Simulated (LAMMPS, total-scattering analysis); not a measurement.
## Reading the total scattering of a disordered sample

The sample: 90SiO2-10NiO (mol %) (Si 31.0, Ni 3.5, O 65.5 atom %) at 300 K, zero pressure, ρ₀ = 0.0721 Å⁻³. The data come from classical molecular dynamics (LAMMPS) with the Morse and Coulomb pair potential with partial charges (Pedone, Malavasi, Menziani, Cormack and Segre, J. Phys. Chem. B 110, 11780 (2006)). The average runs over 8.0 ps of 600 atoms. It is rigid on the time of the run, a glass quenched from the melt; how it was made: 600 atoms placed at random at 2.39 g/cm^3, melted at 3500 K for 8 ps, cooled at 200 K/ps.

The totals are in Faber–Ziman form. Below 4 Å⁻¹ the partials are summed on the cell's own reciprocal vectors (from 0.31 Å⁻¹) and folded with a Gaussian of σ = 0.07 Å⁻¹; above it they are transforms of g(r) out to 10.1 Å, tapered over the last 40 %. X-rays take neutral-atom form factors, neutrons coherent lengths (Si 4.15071, Ni 10.3, O 5.8037 fm). G(r) = 4πrρ₀[g(r) − 1] carries the resolution of a Lorch-windowed transform up to 30 Å⁻¹. The patterns are simulated, not measured. The potential has fixed partial charges and no three-body term, so angles and changes of cation coordination with composition are its weak points, and some glasses come out too dense.

X-ray, Q (Å⁻¹) and value: 0.6 0.24, 0.9 0.19, 1.2 0.31, 1.5 0.95, 1.8 1.63, 2.1 1.01, 2.4 0.77, 2.7 0.46, 3.0 0.51, 3.3 0.67, 3.6 0.97, 3.9 0.99, 4.2 1.12, 4.5 1.34, 4.8 1.42, 5.1 1.31, 5.4 1.07, 5.7 0.90, 6.0 0.88, 6.3 0.93, 6.6 0.92, 6.9 0.84, 7.2 0.78, 7.5 0.85, 7.8 1.03, 8.1 1.14, 8.4 1.18, 8.7 1.15, 9.0 1.09, 9.3 1.02, 9.6 0.99, 9.9 0.98, 10.2 0.97, 10.5 0.95, 10.8 0.92, 11.1 0.90, 11.4 0.89, 11.7 0.94, 12.0 1.03

neutron, Q (Å⁻¹) and value: 0.6 0.30, 0.9 0.24, 1.2 0.37, 1.5 0.86, 1.8 1.29, 2.1 0.70, 2.4 0.50, 2.7 0.80, 3.0 0.99, 3.3 0.88, 3.6 1.02, 3.9 0.93, 4.2 0.91, 4.5 1.01, 4.8 1.23, 5.1 1.43, 5.4 1.36, 5.7 1.08, 6.0 0.87, 6.3 0.77, 6.6 0.74, 6.9 0.75, 7.2 0.85, 7.5 1.03, 7.8 1.17, 8.1 1.17, 8.4 1.09, 8.7 1.03, 9.0 1.00, 9.3 0.99, 9.6 1.02, 9.9 1.04, 10.2 1.03, 10.5 0.97, 10.8 0.92, 11.1 0.88, 11.4 0.88, 11.7 0.93, 12.0 1.03

G(r):

```csv
r (Å),X-ray,neutron
1.0,-0.90,-0.91
1.1,-0.96,-0.98
1.2,-1.11,-1.10
1.3,-1.15,-1.14
1.4,-1.13,-1.21
1.5,1.59,1.07
1.6,5.22,4.21
1.7,2.86,2.17
1.8,-0.76,-0.94
1.9,-0.88,-1.02
2.0,-0.80,-1.01
2.1,-1.16,-1.43
2.2,-1.40,-1.75
2.3,-1.60,-1.90
2.4,-1.59,-1.22
2.5,-0.89,1.07
2.6,-0.29,2.87
2.7,-0.72,1.91
2.8,-1.35,-0.17
2.9,-1.03,-1.18
3.0,0.17,-1.05
3.1,1.27,-0.65
3.2,1.19,-0.53
3.3,0.16,-0.65
3.4,-0.52,-0.61
3.5,-0.64,-0.43
3.6,-0.50,-0.24
3.7,-0.17,-0.02
3.8,0.25,0.20
3.9,0.63,0.36
4.0,0.96,0.54
4.1,1.22,0.71
4.2,1.11,0.63
4.3,0.69,0.33
4.4,0.23,0.05
4.5,-0.04,-0.04
4.6,-0.04,0.09
4.7,-0.02,0.21
4.8,-0.02,0.36
4.9,0.00,0.55
5.0,0.03,0.65
5.1,0.04,0.65
5.2,0.03,0.50
5.3,-0.02,0.19
5.4,-0.15,-0.19
5.5,-0.21,-0.42
5.6,-0.15,-0.45
5.7,-0.07,-0.41
5.8,-0.06,-0.40
5.9,-0.08,-0.41
6.0,-0.19,-0.46
```

**Question.** Which pairs make the maxima of G(r) below 4.5 Å, and what can the data say of the number of neighbours?

Each pair enters with the weight ci cj fi fj (2 − δij)/⟨f⟩², taking f = Z for X-rays at Q = 0: O–O 0.25 / 0.49; Si–O 0.41 / 0.33; Si–Si 0.17 / 0.06; Ni–O 0.09 / 0.09; Si–Ni 0.08 / 0.03; Ni–Ni 0.01 / 0.00 (X-ray / neutron).

| radiation | maximum (Å) | G (Å⁻²) | pairs that make it (share of the curvature of G, each pair at the same resolution) |
| --- | --- | --- | --- |
| X-ray | 1.61 | 5.46 | Si–O 99 % |
| X-ray | 2.61 | -0.26 | O–O 100 % |
| X-ray | 3.15 | 1.43 | Si–Si 91 % |
| X-ray | 4.13 | 1.24 | Si–O 83 %, Si–Si 12 % |
| neutron | 1.61 | 4.42 | Si–O 100 % |
| neutron | 2.61 | 2.96 | O–O 100 % |
| neutron | 4.12 | 0.72 | Si–O 95 % |

The first shell (Si–O, 1.61 Å) shares its range with Ni–O (1.94 Å), whose foot makes its area a rough count only. The maxima can be assigned, but 2 totals can't separate 6 partials, so the counts below come from the model itself.

From the coordinates:

```
 pair  first peak (Å)  g there  first minimum (Å)  g there                    neighbours
 Si–O            1.61     19.1               2.06     0.01    4.0 O per Si, 1.9 Si per O
 Ni–O            1.94      6.3               2.76     0.22    4.0 O per Ni, 0.2 Ni per O
  O–O            2.60      5.2               3.06     0.62                           6.3
Si–Si            3.14      5.0               3.52     0.04                           3.8
Si–Ni            3.23      3.2               3.76     0.71  0.6 Ni per Si, 5.2 Si per Ni
```

Bonded neighbours (only these pairs count: cutoffs Si–O 2.06 Å, Ni–O 2.76 Å): Si: 4 100 %; Ni: 3 16 %, 4 62 %, 5 23 %; O: 2 88 %, 3 11 %. Bridging oxygens per network former of four or fewer bonds: Si: Q3 24 %, Q4 76 %. Oxygen by network formers bound (Si, B, P, Ge and Al count): one 11 %, two 88 %. O–Si–O peak at 106°, Si–O–Si peak at 152° and O–Ni–O peak at 100°. These counts come from 4 frames.

Unlike atoms are nearest: the pair functions peak at 1.61 Å (Si–O) and 2.60 Å (O–O). The ratio of these peaks, 1.61 (±0.04), compares with 1.73 for a triangle, 1.63 for a tetrahedron and 1.41 for an octahedron, and Si has 4.0 anions. The weights that differ most between the probes (X-ray, neutron): O–O 0.25 and 0.49, Si–Si 0.17 and 0.06 and Si–O 0.41 and 0.33. At 2.92 Å⁻¹ neutrons show a peak (1.01) where X-rays give 0.50: term by term, w(S − 1) with f = Z as a rough X-ray weight: O–O +0.84 against +0.42, Si–O -0.84 against -1.04 and Si–Si +0.06 against +0.19 (neutron against X-ray).

The run (LAMMPS, dynamics of 19611 steps in all, Si62Ni7O131, 600 atoms) took 40 s on 1 thread of Intel Xeon 6975P-C (Granite Rapids), shared host.

[Logs are printed without paths, hosts, clocks, repeated set-up lines and the standing remarks that a program may print on its own settings, such as how far it seeks lower states.]
